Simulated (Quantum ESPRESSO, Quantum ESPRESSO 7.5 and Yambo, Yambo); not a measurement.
# AgBr (Bromargyrite): G0W0 with Yambo, start to end

Aim: the G0W0 gap of AgBr (Bromargyrite) on PBE, step by step.

Method: PBE and many-body steps on it, plane waves, in Quantum ESPRESSO 7.5 and Yambo 5.3.0.

## 1. Starting point

Symmetry: Fm-3m, No. 225, cubic system. The conventional cell has a = 5.774 Å, b = 5.774 Å, c = 5.774 Å, α = 90.00°, β = 90.00°, γ = 90.00°. Nearest to Ag lie 6 Br at 2.89 Å. Nearest to Br lie 6 Ag at 2.89 Å. Farther neighbours and most contacts between anions are not listed.

The cell and positions come from the Crystallography Open Database and are kept as given unless a step says otherwise.

## 2. Ground state

This step: Quantum ESPRESSO 7.5; DFT, PBE, plane waves, norm-conserving pseudopotentials.

The ground-state density comes first.

Input file pw.in:

```
&control
  calculation = 'scf'
  prefix = 'x'
  outdir = 'o'
  pseudo_dir = 'pseudo'
/
&system
  ibrav = 0
  nat = 2
  ntyp = 2
  ecutwfc = 76.0
  nbnd = 23
  force_symmorphic = .true.
/
&electrons
  conv_thr = 1e-10
  electron_maxstep = 80
  mixing_beta = 0.5
/
ATOMIC_SPECIES
  Ag 107.87 Ag.upf
  Br 79.904 Br.upf
CELL_PARAMETERS angstrom
  0.0000000000 2.8872500000 2.8872500000
  2.8872500000 0.0000000000 2.8872500000
  2.8872500000 2.8872500000 0.0000000000
ATOMIC_POSITIONS crystal
  Ag 0.0000000000 0.0000000000 0.0000000000
  Br 0.5000000000 0.5000000000 0.5000000000
K_POINTS automatic
  6 6 6 0 0 0
```

Started as:

```
$ OMP_NUM_THREADS=1 mpirun -n 4 pw.x -nk 4 -in pw.in > pw.out
```

The log of the run:

```text
Program PWSCF v.7.5 starts

     This program is part of the open-source Quantum ESPRESSO suite
     for quantum simulation of materials; please cite
         "P. Giannozzi et al., J. Phys.:Condens. Matter 21 395502 (2009);
         "P. Giannozzi et al., J. Phys.:Condens. Matter 29 465901 (2017);
         "P. Giannozzi et al., J. Chem. Phys. 152 154105 (2020);
     in publications or presentations arising from this work. More details at
     Message from routine setup:
     using ibrav=0 with symmetry is DISCOURAGED, use correct ibrav instead

     G-vector sticks info

     bravais-lattice index     =            0
     lattice parameter (alat)  =       7.7161  a.u.
     unit-cell volume          =     324.8477 (a.u.)^3
     number of atoms/cell      =            2
     number of atomic types    =            2
     number of electrons       =        36.00
     number of Kohn-Sham states=           23
     kinetic-energy cutoff     =      76.0000  Ry
     charge density cutoff     =     304.0000  Ry
     scf convergence threshold =      1.0E-10
     mixing beta               =       0.5000
     number of iterations used =            8  plain     mixing
     Exchange-correlation= PBE
                           (   1   4   3   4   0   0   0)

     celldm(1)=   7.716107  celldm(2)=   0.000000  celldm(3)=   0.000000
     celldm(4)=   0.000000  celldm(5)=   0.000000  celldm(6)=   0.000000

     crystal axes: (cart. coord. in units of alat)
               a(1) = (   0.000000   0.707107   0.707107 )
               a(2) = (   0.707107   0.000000   0.707107 )
               a(3) = (   0.707107   0.707107   0.000000 )

     reciprocal axes: (cart. coord. in units 2 pi/alat)
               b(1) = ( -0.707107  0.707107  0.707107 )
               b(2) = (  0.707107 -0.707107  0.707107 )
               b(3) = (  0.707107  0.707107 -0.707107 )
     Pseudo is Norm-conserving + core correction, Zval = 19.0
     Generated using ONCVPSP code by D. R. Hamann
     Using radial grid of 1538 points,  6 beta functions with:
     Pseudo is Norm-conserving + core correction, Zval = 17.0
     Generated using ONCVPSP code by D. R. Hamann
     Using radial grid of 1098 points,  6 beta functions with:
     Ag               19.00   107.87000     Ag( 1.00)
     Br               17.00    79.90400     Br( 1.00)

     48 Sym. Ops., with inversion, found

   Cartesian axes

     site n.     atom                  positions (alat units)
         1        Ag     tau(   1) = (   0.0000000   0.0000000   0.0000000  )
         2        Br     tau(   2) = (   0.7071068   0.7071068   0.7071068  )

     number of k points=    16
                       cart. coord. in units 2pi/alat
        k(    1) = (   0.0000000   0.0000000   0.0000000), wk =   0.0092593
        k(    2) = (   0.1178511   0.1178511  -0.1178511), wk =   0.0740741
        k(    3) = (   0.2357023   0.2357023  -0.2357023), wk =   0.0740741
        k(    4) = (  -0.3535534  -0.3535534   0.3535534), wk =   0.0370370
        k(    5) = (   0.2357023   0.0000000  -0.0000000), wk =   0.0555556
        k(    6) = (   0.3535534   0.1178511  -0.1178511), wk =   0.2222222
        k(    7) = (  -0.2357023  -0.4714045   0.4714045), wk =   0.2222222
        k(    8) = (  -0.1178511  -0.3535534   0.3535534), wk =   0.2222222
        k(    9) = (   0.0000000  -0.2357023   0.2357023), wk =   0.1111111
        k(   10) = (   0.4714045   0.0000000  -0.0000000), wk =   0.0555556
     [... 4 further rows ...]
        k(   15) = (  -0.1178511  -0.3535534   0.5892557), wk =   0.2222222
        k(   16) = (  -0.7071068   0.2357023   0.0000000), wk =   0.1111111

     Dense  grid:    29123 G-vectors     FFT dimensions: (  45,  45,  45)

     Initial potential from superposition of free atoms

     starting charge      35.9995, renormalised to      36.0000
     Starting wfcs are   19 randomized atomic wfcs +    4 random wfcs

     per-process dynamical memory:    25.4 Mb

     Self-consistent Calculation

     iteration #  1     ecut=    76.00 Ry     beta= 0.50

     Threshold (ethr) on eigenvalues was too large:
     Diagonalizing with lowered threshold

     total energy              =    -580.82742874 Ry
     estimated scf accuracy    <       0.02654878 Ry

     iteration #  2     ecut=    76.00 Ry     beta= 0.50

     total energy              =    -580.83468106 Ry
     estimated scf accuracy    <       0.00494654 Ry

     iteration #  3     ecut=    76.00 Ry     beta= 0.50

     total energy              =    -580.83557517 Ry
     estimated scf accuracy    <       0.00030962 Ry

     iteration #  4     ecut=    76.00 Ry     beta= 0.50

     total energy              =    -580.83560811 Ry
     estimated scf accuracy    <       0.00002358 Ry

     iteration #  5     ecut=    76.00 Ry     beta= 0.50

     total energy              =    -580.83561060 Ry
     estimated scf accuracy    <       0.00000160 Ry

     iteration #  6     ecut=    76.00 Ry     beta= 0.50

     total energy              =    -580.83561080 Ry
     estimated scf accuracy    <       0.00000002 Ry

     iteration #  7     ecut=    76.00 Ry     beta= 0.50

     total energy              =    -580.83561081 Ry
     estimated scf accuracy    <          2.2E-09 Ry

     iteration #  8     ecut=    76.00 Ry     beta= 0.50

     total energy              =    -580.83561081 Ry
     estimated scf accuracy    <          3.8E-10 Ry

     iteration #  9     ecut=    76.00 Ry     beta= 0.50

     End of self-consistent calculation

          k = 0.0000 0.0000 0.0000 (  3695 PWs)   bands (ev):

   -80.6914 -51.2099 -51.2099 -51.2095 -51.2095 -51.2095 -44.2125 -44.2125
   -44.2125  -5.5764   6.6720   6.6720   6.6720   6.6726   6.6726   7.5251
     7.5251   7.5251  10.0695  19.3263  19.3263  19.3263  20.6112

          k = 0.1179 0.1179-0.1179 (  3632 PWs)   bands (ev):

   -80.6912 -51.2099 -51.2099 -51.2095 -51.2095 -51.2095 -44.2129 -44.2125
   -44.2125  -5.4768   6.0307   6.1077   6.1077   6.7427   6.7427   7.1277
     8.2043   8.2043  11.3616  17.4621  18.5440  18.5440  20.3500

          k = 0.2357 0.2357-0.2357 (  3633 PWs)   bands (ev):

   -80.6912 -51.2099 -51.2099 -51.2095 -51.2095 -51.2095 -44.2136 -44.2126
   -44.2126  -5.2644   4.7818   5.5376   5.5376   6.8890   6.8890   7.2082
     9.0342   9.0342  12.8929  16.0160  16.8812  16.8812  20.7101

          k =-0.3536-0.3536 0.3536 (  3648 PWs)   bands (ev):

     [... further k-points ...]

     highest occupied, lowest unoccupied level (ev):     9.3930   10.0695

!    total energy              =    -580.83561081 Ry
     estimated scf accuracy    <          9.5E-12 Ry

     The total energy is the sum of the following terms:
     one-electron contribution =    -317.34591710 Ry
     hartree contribution      =     165.01635383 Ry
     xc contribution           =     -90.89128098 Ry
     ewald contribution        =    -337.61476655 Ry

     convergence has been achieved in   9 iterations

     XML data file, charge density, pseudopotentials, collected wavefunctions

=------------------------------------------------------------------------------=
   JOB DONE.
=------------------------------------------------------------------------------=
```

Elapsed: 7.1 s, on 4 MPI ranks of Arm Neoverse V1, shared host; peak memory 0.26 GiB.

Numbers from this step:

| Item | Value |
| --- | --- |
| total energy | -7902.6711 eV |
| gap | 0.6765 eV |
| k of the valence top | 0, 0, -0.5 |
| k of the conduction bottom | 0, 0, 0 |
| least direct gap | 2.544 eV |

The gap is indirect, with the least direct gap 1.87 eV higher.

## 3. Bands along the symmetry lines

Levels along a band path, at the cheap level, show where the edges lie and whether the meshes to come will hold them.

Input file pw.in:

```
&control
  calculation = 'bands'
  prefix = 'x'
  outdir = 'o'
  pseudo_dir = 'pseudo'
/
&system
  ibrav = 0
  nat = 2
  ntyp = 2
  ecutwfc = 76.0
  nbnd = 24
  force_symmorphic = .true.
/
&electrons
  conv_thr = 1e-9
  electron_maxstep = 80
  diago_full_acc = .true.
  diago_thr_init = 5e-6
/
ATOMIC_SPECIES
  Ag 107.87 Ag.upf
  Br 79.904 Br.upf
CELL_PARAMETERS angstrom
  0.0000000000 2.8872500000 2.8872500000
  2.8872500000 0.0000000000 2.8872500000
  2.8872500000 2.8872500000 0.0000000000
ATOMIC_POSITIONS crystal
  Ag 0.0000000000 0.0000000000 0.0000000000
  Br 0.5000000000 0.5000000000 0.5000000000
K_POINTS crystal
  50
  0.00000000 0.00000000 0.00000000 1
  0.06250000 0.00000000 0.06250000 1
  0.12500000 0.00000000 0.12500000 1
  0.18750000 0.00000000 0.18750000 1
  0.25000000 0.00000000 0.25000000 1
  0.31250000 0.00000000 0.31250000 1
  0.37500000 0.00000000 0.37500000 1
  0.43750000 0.00000000 0.43750000 1
  0.50000000 0.00000000 0.50000000 1
  0.51562500 0.03125000 0.51562500 1
  0.53125000 0.06250000 0.53125000 1
  0.54687500 0.09375000 0.54687500 1
  0.56250000 0.12500000 0.56250000 1
  0.57812500 0.15625000 0.57812500 1
  0.59375000 0.18750000 0.59375000 1
  0.60937500 0.21875000 0.60937500 1
  0.62500000 0.25000000 0.62500000 1
  0.37500000 0.37500000 0.75000000 1
  0.32812500 0.32812500 0.65625000 1
  0.28125000 0.28125000 0.56250000 1
  0.23437500 0.23437500 0.46875000 1
  0.18750000 0.18750000 0.37500000 1
  0.14062500 0.14062500 0.28125000 1
  0.09375000 0.09375000 0.18750000 1
  0.04687500 0.04687500 0.09375000 1
  0.00000000 0.00000000 0.00000000 1
  0.06250000 0.06250000 0.06250000 1
  0.12500000 0.12500000 0.12500000 1
  0.18750000 0.18750000 0.18750000 1
  0.25000000 0.25000000 0.25000000 1
  0.31250000 0.31250000 0.31250000 1
  0.37500000 0.37500000 0.37500000 1
  0.43750000 0.43750000 0.43750000 1
  0.50000000 0.50000000 0.50000000 1
  0.50000000 0.46875000 0.53125000 1
  0.50000000 0.43750000 0.56250000 1
  0.50000000 0.40625000 0.59375000 1
  0.50000000 0.37500000 0.62500000 1
  0.50000000 0.34375000 0.65625000 1
  0.50000000 0.31250000 0.68750000 1
  0.50000000 0.28125000 0.71875000 1
  0.50000000 0.25000000 0.75000000 1
  0.50000000 0.21875000 0.71875000 1
  0.50000000 0.18750000 0.68750000 1
  0.50000000 0.15625000 0.65625000 1
  0.50000000 0.12500000 0.62500000 1
  0.50000000 0.09375000 0.59375000 1
  0.50000000 0.06250000 0.56250000 1
  0.50000000 0.03125000 0.53125000 1
  0.50000000 0.00000000 0.50000000 1
```

The log of the run:

```text
[banner, memory and clock lines left out]
Program PWSCF v.7.5 starts

     Atomic positions and unit cell read from directory:
     o/x.save/

     Message from routine setup:
     using ibrav=0 with symmetry is DISCOURAGED, use correct ibrav instead

     G-vector sticks info

     bravais-lattice index     =            0
     lattice parameter (alat)  =       7.7161  a.u.
     unit-cell volume          =     324.8477 (a.u.)^3
     number of atoms/cell      =            2
     number of atomic types    =            2
     number of electrons       =        36.00
     number of Kohn-Sham states=           24
     kinetic-energy cutoff     =      76.0000  Ry
     charge density cutoff     =     304.0000  Ry
     Exchange-correlation= PBE
                           (   1   4   3   4   0   0   0)

     celldm(1)=   7.716107  celldm(2)=   0.000000  celldm(3)=   0.000000
     celldm(4)=   0.000000  celldm(5)=   0.000000  celldm(6)=   0.000000

     crystal axes: (cart. coord. in units of alat)
               a(1) = (   0.000000   0.707107   0.707107 )
               a(2) = (   0.707107   0.000000   0.707107 )
               a(3) = (   0.707107   0.707107   0.000000 )

     reciprocal axes: (cart. coord. in units 2 pi/alat)
               b(1) = ( -0.707107  0.707107  0.707107 )
               b(2) = (  0.707107 -0.707107  0.707107 )
               b(3) = (  0.707107  0.707107 -0.707107 )
     Pseudo is Norm-conserving + core correction, Zval = 19.0
     Generated using ONCVPSP code by D. R. Hamann
     Using radial grid of 1538 points,  6 beta functions with:
     Pseudo is Norm-conserving + core correction, Zval = 17.0
     Generated using ONCVPSP code by D. R. Hamann
     Using radial grid of 1098 points,  6 beta functions with:
     Ag               19.00   107.87000     Ag( 1.00)
     Br               17.00    79.90400     Br( 1.00)

     48 Sym. Ops., with inversion, found

   Cartesian axes

     site n.     atom                  positions (alat units)
         1        Ag     tau(   1) = (   0.0000000   0.0000000   0.0000000  )
         2        Br     tau(   2) = (   0.7071068   0.7071068   0.7071068  )

     number of k points=    50
                       cart. coord. in units 2pi/alat
        k(    1) = (   0.0000000   0.0000000   0.0000000), wk =   0.0400000
        k(    2) = (   0.0000000   0.0883883   0.0000000), wk =   0.0400000
        k(    3) = (   0.0000000   0.1767767   0.0000000), wk =   0.0400000
[...]
[... 38 further rows ...]
        k(   49) = (   0.0441942   0.7071068   0.0000000), wk =   0.0400000
        k(   50) = (   0.0000000   0.7071068   0.0000000), wk =   0.0400000

     Dense  grid:    29123 G-vectors     FFT dimensions: (  45,  45,  45)

     The potential is recalculated from file :
     o/x.save/charge-density

     Starting wfcs are   19 randomized atomic wfcs +    5 random wfcs

     Band Structure Calculation

     End of band structure calculation

          k = 0.0000 0.0000 0.0000 (  3695 PWs)   bands (ev):

   -80.6914 -51.2099 -51.2099 -51.2095 -51.2095 -51.2095 -44.2126 -44.2126
   -44.2126  -5.5764   6.6719   6.6719   6.6719   6.6726   6.6726   7.5251
     7.5251   7.5251  10.0695  19.3263  19.3263  19.3263  20.6109  21.1270

          k = 0.0000 0.0884 0.0000 (  3655 PWs)   bands (ev):

[...]
k = 0.0000 0.1768 0.0000 (  3643 PWs)   bands (ev):

[...]
k =-0.0000 0.2652 0.0000 (  3635 PWs)   bands (ev):

[...]
k = 0.0000 0.4419-0.0000 (  3619 PWs)   bands (ev):

[...]
k =-0.0000 0.5303 0.0000 (  3623 PWs)   bands (ev):

[...]
k = 0.0000 0.6187-0.0000 (  3624 PWs)   bands (ev):

[...]
k = 0.4640 0.4640-0.0000 (  3627 PWs)   bands (ev):

[...]
k = 0.3315 0.3315-0.0000 (  3635 PWs)   bands (ev):

[...]
k = 0.3094 0.7071-0.0000 (  3656 PWs)   bands (ev):

[...]
k = 0.2210 0.7071-0.0000 (  3636 PWs)   bands (ev):

[...]
k = 0.1768 0.7071-0.0000 (  3634 PWs)   bands (ev):

[...]
k = 0.0442 0.7071 0.0000 (  3614 PWs)   bands (ev):

[...]
k = 0.0000 0.7071 0.0000 (  3612 PWs)   bands (ev):

[...]
-44.2131  -5.1219   5.2448   6.4122   6.6477   6.6477   6.8265   7.0645
     7.0645   7.1540  11.0344  16.4868  18.3896  20.3618  20.3618  24.3149

     XML data file, pseudopotentials, collected wavefunctions
```

Run time: 5.3 s. Hardware: 4 MPI ranks; peak memory 0.23 GiB; 21 s of CPU time.

This step gave:

```yaml
gap: 0.6765 eV
k_of_the_valence_top: 0.5, 0.5, 0.5
k_of_the_conduction_bottom: 0, 0, 0
least_direct_gap: 2.544 eV
```

The gap is 0.676 eV, as in the run before at this level.

Electronic bands along the path, in eV, zero at the top of the highest filled band:

| point | band 15 | band 16 | band 17 | band 18 | band 19 | band 20 | band 21 | band 22 |
| --- | --- | --- | --- | --- | --- | --- | --- | --- |
| Γ | -2.72 | -1.87 | -1.87 | -1.87 | 0.68 | 9.93 | 9.93 | 9.93 |
| halfway | -2.64 | -1.81 | -1.81 | -1.60 | 3.25 | 6.69 | 7.86 | 9.49 |
| X | -2.57 | -2.33 | -2.33 | -2.24 | 1.64 | 7.09 | 9.00 | 10.97 |
| halfway | -2.34 | -2.28 | -2.08 | -1.93 | 2.05 | 7.10 | 8.75 | 10.34 |
| U | -2.38 | -2.16 | -1.97 | -1.17 | 2.98 | 6.84 | 8.21 | 9.15 |
| jump to K | -2.38 | -2.16 | -1.97 | -1.17 | 2.98 | 6.84 | 8.21 | 9.15 |
| halfway | -2.49 | -2.00 | -1.74 | -0.20 | 3.75 | 6.49 | 7.50 | 7.83 |
| Γ | -2.72 | -1.87 | -1.87 | -1.87 | 0.68 | 9.93 | 9.93 | 9.93 |
| halfway | -2.58 | -2.25 | -0.74 | -0.74 | 2.86 | 7.17 | 8.25 | 8.25 |
| L | -2.43 | -2.09 | 0.00 | 0.00 | 3.79 | 6.49 | 6.81 | 6.81 |
| halfway | -2.42 | -2.14 | -1.17 | -0.59 | 4.48 | 5.27 | 7.84 | 7.90 |
| W | -2.32 | -2.23 | -2.23 | -1.48 | 3.76 | 7.15 | 7.68 | 7.68 |
| halfway | -2.33 | -2.33 | -2.27 | -1.72 | 2.47 | 7.18 | 8.53 | 9.07 |
| X | -2.57 | -2.33 | -2.33 | -2.24 | 1.64 | 7.09 | 9.00 | 10.97 |

(Part 1 of 3 ends here.)

[Paths, hosts, dates, memory and timing lines, banners, echoed tables and standing remarks are left out of the program output.]

[Logs are printed without paths, hosts, clocks, repeated set-up lines and the standing remarks that a program may print on its own settings, such as how far it seeks lower states.]

[Runs of the session that timed out or met a known fault of the program may be left out.]

[Hosts, paths, dates, database ids (printed as entryN), source tags and the programs' standing remarks are cut or masked in the printed files.]
